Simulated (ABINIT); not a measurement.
# Ca2Ge (Fm-3m): G0W0 in ABINIT against the bands in the self-energy

How does the gap of Ca2Ge (Fm-3m) converge in the bands in the self-energy?

Method: LDA and many-body steps on it, plane waves, in ABINIT 10.8.3.

## (1) The starting structure

The structure is cubic, space group Fm-3m (No. 225). Conventional cell: a = 7.187 Å, b = 7.187 Å, c = 7.187 Å, α = 90.00°, β = 90.00°, γ = 90.00°. Nearest to Ca lie 4 Ge at 3.11 Å. Nearest to Ge lie 8 Ca at 3.11 Å. Farther neighbours are not listed.

The cell and positions are those that the Materials Project relaxed with its own functionals (PBE, PBE+U or r2SCAN), kept fixed.

## (2) Screening, 2×2×2 mesh, 167 bands, screening to 176.9 eV

This step: ABINIT 10.8.3; RPA screening on LDA, plane waves, norm-conserving pseudopotentials.

The RPA dielectric matrix is built and inverted for each q.

run.abi

```
acell 3*1.0 Angstrom
rprim 
  -0.000000000000 3.593705330000 3.593705330000
  3.593705330000 -0.000000000000 3.593705330000
  3.593705330000 3.593705330000 -0.000000000000
ntypat 2
znucl 20 32
natom 3
typat 1 1 2
xred 
  0.750000000000 0.750000000000 0.750000000000
  0.250000000000 0.250000000000 0.250000000000
  0.000000000000 0.000000000000 0.000000000000
pp_dirpath "pseudos"
pseudos "Ca.upf, Ge.upf"
ecut 35
ngkpt 2 2 2
nshiftk 1
shiftk 0 0 0
kptopt 1
chksymbreak 0
istwfk *1
occopt 1
irdwfk 1
optdriver 3
nband 167
ecuteps 6.5
inclvkb 2
awtr 1
symchi 1
indata_prefix "in"
outdata_prefix "out"
tmpdata_prefix "tmp"
```

Run with:

```
$ OMP_NUM_THREADS=1 mpirun -n 4 abinit run.abi > log
```

Output:

```text
.Version 10.8.3 of ABINIT. v10.8.2 released Aug 2026.

 Symmetries : space group Fm -3 m (#225); Bravais cF (face-center cubic)
[... echo of the input left out ...]
== DATASET  1 ==================================================================
-   mpi_nproc: 4, omp_nthreads: 1 (-1 if OMP is not activated)

--- !DatasetInfo
iteration_state: {dtset: 1, }
dimensions: {natom: 3, nkpt: 3, mband: 167, nsppol: 1, nspinor: 1, nspden: 1, mpw: 6230, }
cutoff_energies: {ecut:  35.0, pawecutdg:  -1.0, }
electrons: {nelect:   3.40000000E+01, charge:   0.00000000E+00, occopt:   1.00000000E+00, tsmear:   1.00000000E-02, }

 SCREENING: Calculation of the susceptibility and dielectric matrices

 Based on a program developped by R.W. Godby, V. Olevano, G. Onida, and L. Reining.
 Incorporated in ABINIT by V. Olevano, G.-M. Rignanese, and M. Torrent.
.Using double precision arithmetic ; gwpc =  8

[... cell and pseudopotentials left out ...]
--------------------------------------------------------------------------------

 ==== K-mesh for the wavefunctions ====
 Number of points in the irreducible wedge :     3
[... list of points left out ...]
 Together with 48 symmetry operations and time-reversal symmetry
 yields     8 points in the full Brillouin Zone.

 ==== Q-mesh for the screening function ====
 Number of points in the irreducible wedge :     3
[... list of points left out ...]
 Together with 48 symmetry operations and time-reversal symmetry
 yields     8 points in the full Brillouin Zone.

 setmesh: FFT mesh size selected  =    40x   40x   40
          total number of points  =        64000

 vcoul_init : cutoff-mode = AUXILIARY_FUNCTION
 q-points for optical limit:   1
     1)      0.000010    0.000020    0.000030

- screening: taking advantage of time-reversal symmetry
- Maximum band index for partially occupied states nbvw = 17
- Remaining bands to be divided among processors   nbcw = 150
- Number of bands treated by each node ~37

 Number of electrons calculated from density =   34.0000; Expected =   34.0000
 average of density, n =  0.054278
 r_s =    1.6384
 omega_plasma =   22.4734 [eV]

 calculating chi0 at frequencies [eV] :
  1    0.000000E+00    0.000000E+00
  2    0.000000E+00    2.247336E+01

--------------------------------------------------------------------------------
  q-point number  1        q = ( 0.000000, 0.000000, 0.000000) [r.l.u.]
--------------------------------------------------------------------------------
[... chi0 elements left out ...]
 For q-point:  0.000010 0.000020 0.000030
  dielectric constant =  63.8777
  dielectric constant without local fields =  84.3980

  Average fulfillment of the sum rule on Im[epsilon] for q-point    1 :     62.12  [%]
[... wings left out ...]
  q-point number  2        q = ( 0.500000, 0.000000, 0.000000) [r.l.u.]
--------------------------------------------------------------------------------
[... chi0 elements left out ...]
  Average fulfillment of the sum rule on Im[epsilon] for q-point    2 :     66.06  [%]

 [... 1 further q-points ...]
```

It took 25 s on 4 MPI ranks of Arm Neoverse V1, shared host; peak memory 1.2 GiB; 100 s of CPU time.

Numbers from this step:

| Quantity | Value |
| --- | --- |
| ε∞ with local fields, on this mesh, along the program's q direction | 63.88 |
| the same without local fields | 84.40 |
| plasma frequency | 22.47 eV |
| plane waves in the screening matrix | 531 |

Local fields lower ε∞ by 24 %. On a Γ-centred mesh this coarse the value itself is usually too large, while a short band sum pulls it down.

## (3) 25 bands

This step: G0W0 on LDA, plane waves, norm-conserving pseudopotentials.

Edit run.abi of step 2 so:

```diff
@@ -24,8 +24,17 @@
 irdwfk 1
-optdriver 3
-nband 167
+optdriver 4
+nband 25
+gwcalctyp 0
+ecutsigx 35
+symsigma 1
+nkptgw 2
+kptgw 
+  0.5000000000 0.5000000000 0.0000000000
+  0.0000000000 0.0000000000 0.0000000000
+bdgw 
+  16 19
+  15 20
 ecuteps 6.5
-inclvkb 2
-awtr 1
-symchi 1
+irdscr 1
+ppmodel 1
 indata_prefix "in"
```

Output:

```text
.Version 10.8.3 of ABINIT. v10.8.2 released Aug 2026.

 Symmetries : space group Fm -3 m (#225); Bravais cF (face-center cubic)
[... echo of the input left out ...]
== DATASET  1 ==================================================================
-   mpi_nproc: 4, omp_nthreads: 1 (-1 if OMP is not activated)

--- !DatasetInfo
iteration_state: {dtset: 1, }
dimensions: {natom: 3, nkpt: 3, mband: 25, nsppol: 1, nspinor: 1, nspden: 1, mpw: 6230, }
cutoff_energies: {ecut:  35.0, pawecutdg:  -1.0, }
electrons: {nelect:   3.40000000E+01, charge:   0.00000000E+00, occopt:   1.00000000E+00, tsmear:   1.00000000E-02, }

 SIGMA: Calculation of the GW corrections

 Based on a program developped by R.W. Godby, V. Olevano, G. Onida, and L. Reining.
 Incorporated in ABINIT by V. Olevano, G.-M. Rignanese, and M. Torrent.
.Using double precision arithmetic ; gwpc =  8

[... cell and pseudopotentials left out ...]
--------------------------------------------------------------------------------

 ==== K-mesh for the wavefunctions ====
 Number of points in the irreducible wedge :     3
[... list of points left out ...]
 Together with 48 symmetry operations and time-reversal symmetry
 yields     8 points in the full Brillouin Zone.

 ==== Q-mesh for screening function ====
 Number of points in the irreducible wedge :     3
[... list of points left out ...]
 Together with 48 symmetry operations and time-reversal symmetry
 yields     8 points in the full Brillouin Zone.

 vcoul_init : cutoff-mode = AUXILIARY_FUNCTION
 q-points for optical limit:   1
     1)      0.000010    0.000020    0.000030
 setmesh: FFT mesh size selected  =    54x   54x   54
          total number of points  =       157464

 Number of electrons calculated from density =   34.0000; Expected =   34.0000
 average of density, n =  0.054278
 r_s =    1.6384
 omega_plasma =   22.4734 [eV]

 === KS Band Gaps ===
  >>>> For spin  1
   Minimum direct gap =   0.5482 [eV], located at k-point      :   0.5000  0.5000  0.0000
   Fundamental gap    =   0.5482 [eV], Top of valence bands at :   0.5000  0.5000  0.0000
                                       Bottom of conduction at :   0.5000  0.5000  0.0000
 SIGMA fundamental parameters:
 PLASMON POLE MODEL  1
 number of plane-waves for SigmaX                 6183
 number of plane-waves for SigmaC and W            531
 number of plane-waves for wavefunctions          6183
 number of bands                                    25
 number of independent spin polarizations            1
 number of spinorial components                      1
 number of k-points in IBZ                           3
 number of q-points in IBZ                           3
 number of symmetry operations                      48
 number of k-points in BZ                            8
 number of q-points in BZ                            8
 number of frequencies for dSigma/dE                 9
 frequency step for dSigma/dE [eV]                0.25
 number of omega for Sigma on real axis              0
 max omega for Sigma on real axis  [eV]           0.00
 zcut for avoiding poles [eV]                     0.10

 EPSILON^-1 parameters (SCR file):
 dimension of the eps^-1 matrix on file            531
 dimension of the eps^-1 matrix used               531
 number of plane-waves for wavefunctions          6183
 number of bands                                   167
 number of q-points in IBZ                           3
 number of frequencies                               2
 number of real frequencies                          1
 number of imag frequencies                          1

 matrix elements of self-energy operator (all in [eV])

 Perturbative Calculation

--- !SelfEnergy_ee
iteration_state: {dtset: 1, }
kpoint     : [   0.500,    0.500,    0.000, ]
spin       : 1
KS_gap     :    0.548
QP_gap     :    0.828
Delta_QP_KS:    0.280
data: !SigmaeeData |
     Band     E0 <VxcDFT>   SigX SigC(E0)      Z dSigC/dE  Sig(E)    E-E0       E
       16   3.440 -10.703 -12.366   3.205   0.803  -0.245  -9.464   1.239   4.679
       17   3.440 -10.703 -12.366   3.205   0.803  -0.245  -9.464   1.239   4.679
       18   3.988  -8.170  -3.892  -2.407   0.812  -0.231  -6.650   1.519   5.507
       19   5.084 -10.729  -5.225  -2.542   0.808  -0.238  -8.335   2.393   7.477

--- !SelfEnergy_ee
iteration_state: {dtset: 1, }
kpoint     : [   0.000,    0.000,    0.000, ]
spin       : 1
KS_gap     :    1.561
QP_gap     :    2.111
Delta_QP_KS:    0.550
data: !SigmaeeData |
     Band     E0 <VxcDFT>   SigX SigC(E0)      Z dSigC/dE  Sig(E)    E-E0       E
       15   3.044 -10.949 -11.991   2.788   0.797  -0.255  -9.558   1.391   4.435
       16   3.044 -10.949 -11.991   2.788   0.797  -0.255  -9.558   1.391   4.435
       17   3.044 -10.949 -11.991   2.788   0.797  -0.255  -9.558   1.391   4.435
       18   4.606  -9.138  -4.890  -1.898   0.826  -0.211  -7.197   1.941   6.547
       19   5.251 -11.827  -5.754  -2.724   0.803  -0.246  -9.139   2.688   7.939
       20   5.251 -11.827  -5.754  -2.724   0.803  -0.246  -9.139   2.688   7.939

== END DATASET(S) ==============================================================
================================================================================

 -outvars: echo values of variables after computation  --------
           etotal      0.0000000000E+00
            nband          25
             nkpt           3
          spgroup         225
 [... the other variables as echoed above ...]

 Calculation completed.
```

The job ended after 7 s (4 MPI ranks; peak memory 0.95 GiB; 27 s of CPU time).

This step gave:

| Item | Value |
| --- | --- |
| G0W0 gap on the points computed | 0.8280 eV |
| starting gap on the mesh | 0.5483 eV |
| k of the valence top | 0.5, 0.5, 0 |
| k of the conduction bottom | 0.5, 0.5, 0 |
| Z at the valence top | 0.803 |
| Z at the conduction bottom | 0.812 |
| least direct G0W0 gap on the computed points | 0.8280 eV |

## (4) 30 bands

Edit run.abi of step 3 so:

```diff
@@ -25,3 +25,3 @@
 optdriver 4
-nband 25
+nband 30
 gwcalctyp 0
```

Output:

```text
.Version 10.8.3 of ABINIT. v10.8.2 released Aug 2026.

 Symmetries : space group Fm -3 m (#225); Bravais cF (face-center cubic)
[... echo of the input left out ...]
== DATASET  1 ==================================================================
-   mpi_nproc: 4, omp_nthreads: 1 (-1 if OMP is not activated)

--- !DatasetInfo
iteration_state: {dtset: 1, }
dimensions: {natom: 3, nkpt: 3, mband: 30, nsppol: 1, nspinor: 1, nspden: 1, mpw: 6230, }
cutoff_energies: {ecut:  35.0, pawecutdg:  -1.0, }
electrons: {nelect:   3.40000000E+01, charge:   0.00000000E+00, occopt:   1.00000000E+00, tsmear:   1.00000000E-02, }

 SIGMA: Calculation of the GW corrections

 Based on a program developped by R.W. Godby, V. Olevano, G. Onida, and L. Reining.
 Incorporated in ABINIT by V. Olevano, G.-M. Rignanese, and M. Torrent.
.Using double precision arithmetic ; gwpc =  8

[... cell and pseudopotentials left out ...]
--------------------------------------------------------------------------------

 ==== K-mesh for the wavefunctions ====
 Number of points in the irreducible wedge :     3
[... list of points left out ...]
 Together with 48 symmetry operations and time-reversal symmetry
 yields     8 points in the full Brillouin Zone.

 ==== Q-mesh for screening function ====
 Number of points in the irreducible wedge :     3
[... list of points left out ...]
 Together with 48 symmetry operations and time-reversal symmetry
 yields     8 points in the full Brillouin Zone.

 vcoul_init : cutoff-mode = AUXILIARY_FUNCTION
 q-points for optical limit:   1
     1)      0.000010    0.000020    0.000030
 setmesh: FFT mesh size selected  =    54x   54x   54
          total number of points  =       157464

 Number of electrons calculated from density =   34.0000; Expected =   34.0000
[...]
number of omega for Sigma on real axis              0
 max omega for Sigma on real axis  [eV]           0.00
 zcut for avoiding poles [eV]                     0.10

 EPSILON^-1 parameters (SCR file):
 dimension of the eps^-1 matrix on file            531
 dimension of the eps^-1 matrix used               531
 number of plane-waves for wavefunctions          6183
 number of bands                                   167
 number of q-points in IBZ                           3
 number of frequencies                               2
 number of real frequencies                          1
 number of imag frequencies                          1

 matrix elements of self-energy operator (all in [eV])

 Perturbative Calculation

--- !SelfEnergy_ee
iteration_state: {dtset: 1, }
kpoint     : [   0.500,    0.500,    0.000, ]
spin       : 1
KS_gap     :    0.548
QP_gap     :    0.805
Delta_QP_KS:    0.257
data: !SigmaeeData |
     Band     E0 <VxcDFT>   SigX SigC(E0)      Z dSigC/dE  Sig(E)    E-E0       E
       16   3.440 -10.703 -12.366   2.854   0.795  -0.258  -9.757   0.946   4.386
       17   3.440 -10.703 -12.366   2.854   0.795  -0.258  -9.757   0.946   4.386
       18   3.988  -8.170  -3.892  -2.776   0.802  -0.248  -6.966   1.203   5.191
[...]
--- !SelfEnergy_ee
iteration_state: {dtset: 1, }
kpoint     : [   0.000,    0.000,    0.000, ]
spin       : 1
KS_gap     :    1.561
QP_gap     :    1.826
Delta_QP_KS:    0.264
data: !SigmaeeData |
     Band     E0 <VxcDFT>   SigX SigC(E0)      Z dSigC/dE  Sig(E)    E-E0       E
[...]
19   5.251 -11.827  -5.754  -3.312   0.786  -0.272  -9.656   2.171   7.422
       20   5.251 -11.827  -5.754  -3.312   0.786  -0.272  -9.656   2.171   7.422

== END DATASET(S) ==============================================================
================================================================================

 -outvars: echo values of variables after computation  --------
           etotal      0.0000000000E+00
            nband          30
             nkpt           3
          spgroup         225
 [... the other variables as echoed above ...]

 Calculation completed.
```

Wall time 7.4 s (4 MPI ranks); peak memory 0.95 GiB.

Numbers from this step:

```yaml
g0w0_gap_on_the_points_computed: 0.8050 eV
starting_gap_on_the_mesh: 0.5483 eV
k_of_the_valence_top: 0.5, 0.5, 0
k_of_the_conduction_bottom: 0.5, 0.5, 0
z_at_the_valence_top: 0.795
z_at_the_conduction_bottom: 0.802
least_direct_g0w0_gap_on_the_computed_points: 0.8050 eV
```

(Part 1 of 2 ends here.)

[Paths, hosts, dates, memory and timing lines, banners, echoed tables and standing remarks are left out of the program output.]

[Logs are printed without paths, hosts, clocks, repeated set-up lines and the standing remarks that a program may print on its own settings, such as how far it seeks lower states.]

[Runs of the session that timed out or met a known fault of the program may be left out.]

[Hosts, paths, dates, database ids (printed as entryN), source tags and the programs' standing remarks are cut or masked in the printed files.]

[G0W0 gaps are taken among the corrected bands and points alone; a level outside them can change the order at an edge.]

[Where the unnamed code stands beside ABINIT at settings called matched, ABINIT's density can come from a denser mesh and the files from another edition; pairs whose starting gaps differed by over 0.03 eV were left out, so agreement reads better than it is.]
